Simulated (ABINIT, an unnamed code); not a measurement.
# CdF2 (Fm-3m): Bethe-Salpeter spectra with ABINIT, part 3 of 3

How far does the k mesh set the exciton binding of CdF2 (Fm-3m)?

ABINIT 10.8.3 and the unnamed code; PBE and many-body steps on it, plane waves. Known limits of the many-body steps: not at the basis limit; d shell near the gap, gap tends to lie low; no spin-orbit coupling; coarse k mesh; bindings not settled in the k mesh.

So far. Step 12 (Empty states on the mesh, 8×8×8 mesh, 32 bands): On this mesh the gap is 3.172 eV.

### 14. Two recursion steps

Level of this step: Bethe-Salpeter equation on PBE with a scissors shift, plane waves, norm-conserving pseudopotentials (ABINIT).

Input file run.abi:

```
acell 3*1.0 Angstrom
rprim 
  0.000000000000 2.694000000000 2.694000000000
  2.694000000000 -0.000000000000 2.694000000000
  2.694000000000 2.694000000000 -0.000000000000
ntypat 2
znucl 48 9
natom 3
typat 1 2 2
xred 
  0.000000000000 0.000000000000 0.000000000000
  0.250000000000 0.250000000000 0.250000000000
  0.750000000000 0.750000000000 0.750000000000
pp_dirpath "pseudos"
pseudos "Cd.upf, F.upf"
ecut 47
ngkpt 4 4 4
nshiftk 1
shiftk 0 0 0
kptopt 1
chksymbreak 0
istwfk *1
occopt 1
irdwfk 1
optdriver 99
bs_calctype 1
mbpt_sciss 2.307 eV
bs_loband 14
nband 19
bs_exchange_term 1
bs_coulomb_term 11
bs_coupling 0
bs_algorithm 2
bs_freq_mesh 0 9 0.05 eV
zcut 0.15 eV
ecuteps 4
ecutwfn 23.5
inclvkb 2
irdscr 1
bs_haydock_niter 2
indata_prefix "in"
outdata_prefix "out"
tmpdata_prefix "tmp"
```

Run with:

```console
$ OMP_NUM_THREADS=1 mpirun -n 4 abinit run.abi > log
```

Numbers of over 12 decimals in the logs are rounded to 6 here.

Output:

```text
.Version 10.8.3 of ABINIT. v10.8.2 released Aug 2026.

 Symmetries : space group Fm -3 m (#225); Bravais cF (face-center cubic)
[... echo of the input left out ...]
== DATASET  1 ==================================================================
-   mpi_nproc: 4, omp_nthreads: 1 (-1 if OMP is not activated)

--- !DatasetInfo
iteration_state: {dtset: 1, }
dimensions: {natom: 3, nkpt: 8, mband: 19, nsppol: 1, nspinor: 1, nspden: 1, mpw: 1459, }
cutoff_energies: {ecut:  23.5, pawecutdg:  -1.0, }
electrons: {nelect:   3.40000000E+01, charge:   0.00000000E+00, occopt:   1.00000000E+00, tsmear:   1.00000000E-02, }

 Exciton: Calculation of dielectric properties by solving the Bethe-Salpeter equation
 in frequency domain and reciprocal space on a transitions basis set.
 Based on a program developed by L. Reining, V. Olevano, F. Sottile,
 S. Albrecht, and G. Onida. Incorporated in ABINIT by M. Giantomassi.

.Using double precision arithmetic ; gwpc =  8

[... cell and pseudopotentials left out ...]
--------------------------------------------------------------------------------

 ==== K-mesh for the wavefunctions ====
 Number of points in the irreducible wedge :     8
[... list of points left out ...]
 Together with 48 symmetry operations and time-reversal symmetry
 yields    64 points in the full Brillouin Zone.

 ==== Q-mesh for the screening function ====
 Number of points in the irreducible wedge :     8
[... list of points left out ...]
 Together with 48 symmetry operations and time-reversal symmetry
 yields    64 points in the full Brillouin Zone.

 vcoul_init : cutoff-mode = AUXILIARY_FUNCTION
 q-points for optical limit:   1
     1)      0.000010    0.000020    0.000030
 setmesh: FFT mesh size selected  =    24x   24x   24
[...]
q = (  0.935591  0.000000  0.000000) [r.l.u.]
 q = (  0.000000  0.935591  0.000000) [r.l.u.]
 q = (  0.000000  0.000000  0.935591) [r.l.u.]
 q = (  0.000000  0.810245  0.810245) [r.l.u.]
 q = (  0.810245  0.000000  0.810245) [r.l.u.]
 q = (  0.810245  0.810245  0.000000) [r.l.u.]
 Number of electrons calculated from density =   33.9745; Expected =   34.0000
 average of density, n =  0.128746
 r_s =    1.2285
 omega_plasma =   34.6117 [eV]

. Writing resonant excitonic Hamiltonian on file out_BSR; file size=   0.00 [Gb].
 Writing KS-RPA macroscopic dielectric function without local fields to file: out_RPA_NLF_MDF
 Writing GW-RPA macroscopic dielectric function without local fields to file: out_GW_NLF_MDF
 WARNING: Haydock algorithm did not converge within   2.00E-02 after 2 iterations.
 WARNING: Haydock algorithm did not converge within   2.00E-02 after 2 iterations.
 WARNING: Haydock algorithm did not converge within   2.00E-02 after 2 iterations.
 WARNING: Haydock algorithm did not converge within   2.00E-02 after 2 iterations.
 WARNING: Haydock algorithm did not converge within   2.00E-02 after 2 iterations.
 WARNING: Haydock algorithm did not converge within   2.00E-02 after 2 iterations.
 Writing EXC Macroscopic dielectric function to file: out_EXC_MDF

 Macroscopic dielectric function:
 omega [eV] <KS_RPA_nlf>  <GW_RPA_nlf>  <BSE>
   0.0000   1.6843   0.0000   1.5229   0.0000   2.2183   0.0000
   0.0500   1.6843   0.0002   1.5229   0.0001   2.2184   0.0005
   0.1000   1.6844   0.0004   1.5229   0.0002   2.2186   0.0010
[...]
0.4000   1.6865   0.0017   1.5237   0.0007   2.2239   0.0042
   0.4500   1.6871   0.0019   1.5240   0.0008   2.2254   0.0047

== END DATASET(S) ==============================================================
================================================================================

 -outvars: echo values of variables after computation  --------
           etotal      0.0000000000E+00
            nband          19
             nkpt           8
          spgroup         225
 [... the other variables as echoed above ...]

 Calculation completed.
```

The run ended normally, though the input holds a fault or crude settings.

The fault put into this input: two recursion steps.

### 15. The runs together

```csv
run,mesh,transitions,broadening (eV),direct gap (eV),lowest state (eV),binding (eV),mesh cell's term (eV),tallest peak (eV),height
excitons,4×4×4,1280,0.15,5.927,4.778,1.148,1.095,6.50,4.30
triplet (no exchange term),4×4×4,768,0.15,5.927,4.771,1.156,1.095,-,-
beyond Tamm-Dancoff,4×4×4,768,0.15,5.927,4.780,1.147,1.095,6.50,4.27
model screening,4×4×4,1280,0.15,5.927,-,-,1.058,6.50,4.22
"denser, shifted k mesh (6×6×6)",6×6×6,4320,0.15,6.003,-,-,0.705,5.60,3.92
"denser, shifted k mesh (8×8×8)",8×8×8,6144,0.15,5.970,-,-,0.529,5.70,3.88
```

### 16. Outcome

```yaml
excitons: lowest state 4.778 eV (not settled in the k mesh)
triplet_no_exchange_term: lowest state 4.771 eV (not settled in the k mesh)
beyond_tamm_dancoff: lowest state 4.780 eV (not settled in the k mesh)
model_screening: tallest peak 6.5 eV
denser_shifted_k_mesh_6x6x6: tallest peak 5.6 eV
denser_shifted_k_mesh_8x8x8: tallest peak 5.7 eV
```

In words: On the 4×4×4 mesh the lowest exciton lies at 4.778 eV, 1.148 eV below the direct gap; one cell of the mesh carries a screened Coulomb term of 1.09 eV, so this binding is not shown settled. That state is dark or weak; the first strong one lies at 5.269 eV. Bindings below are those of the lowest state. The rigid shift leaves the direct gap −0.26 eV from the G0W0 value, so all exciton energies with it are off by about as much; bindings are little touched. Triplet (no exchange term), against «excitons (4×4×4)»: the lowest state moves by −0.007 eV (keys changed: bs_loband, bs_exchange_term and bs_freq_mesh). Triplets are dark. Beyond Tamm-Dancoff, against «excitons (4×4×4)»: the lowest state stays within 0.01 eV (keys changed: bs_loband, bs_coupling and bs_freq_mesh). Model screening, against «excitons (4×4×4)»: the tallest peak stays (keys changed: bs_coulomb_term, bs_algorithm, irdscr, mdf_epsinf, irdden, bs_haydock_niter and bs_haydock_tol). Denser, shifted k mesh (6×6×6), against «model screening (4×4×4)»: the tallest peak goes from 6.50 eV to 5.60 eV (keys changed: ngkpt, shiftk, kptopt and ecuteps). Denser, shifted k mesh (8×8×8), against «denser, shifted k mesh (6×6×6)»: the tallest peak goes from 5.60 eV to 5.70 eV (keys changed: ngkpt, bs_loband and the band window). For «beyond Tamm-Dancoff» the program prints the energy to 0.01 eV alone, so further digits and smaller shifts mean nothing. A rigid shift treats all transitions alike. In the G0W0 table the openings from the upper filled bands to the empty bands at the same k run from +2.31 to +3.55 eV (median +2.92), where the shift is +2.31 eV, so peaks stand off by such differences. Lines within a few meV of each other can be one level split by numerical noise, or distinct levels. Screening is static and electronic alone, and only transitions inside the band window count. The 4×4×4 mesh is coarse for this cell, which bears on the long-range parts of exchange and screening. A d shell, filled or nearly so, lies near the gap. One-shot GW converges very slowly in bands there, not always from below, and on a semilocal start the gap tends to come out low; starts rich in exact exchange can overshoot instead. The many-body steps are scalar-relativistic: spin-orbit coupling is not in them.

[Paths, hosts, dates, memory and timing lines, banners, echoed tables and standing remarks are left out of the program output.]

[Logs are printed without paths, hosts, clocks, repeated set-up lines and the standing remarks that a program may print on its own settings, such as how far it seeks lower states.]

[Runs of the session that timed out or met a known fault of the program may be left out.]

[Hosts, paths, dates, database ids (printed as entryN), source tags and the programs' standing remarks are cut or masked in the printed files.]

[G0W0 gaps are taken among the corrected bands and points alone; a level outside them can change the order at an edge.]

[Where the unnamed code stands beside ABINIT at settings called matched, ABINIT's density can come from a denser mesh and the files from another edition; pairs whose starting gaps differed by over 0.03 eV were left out, so agreement reads better than it is.]
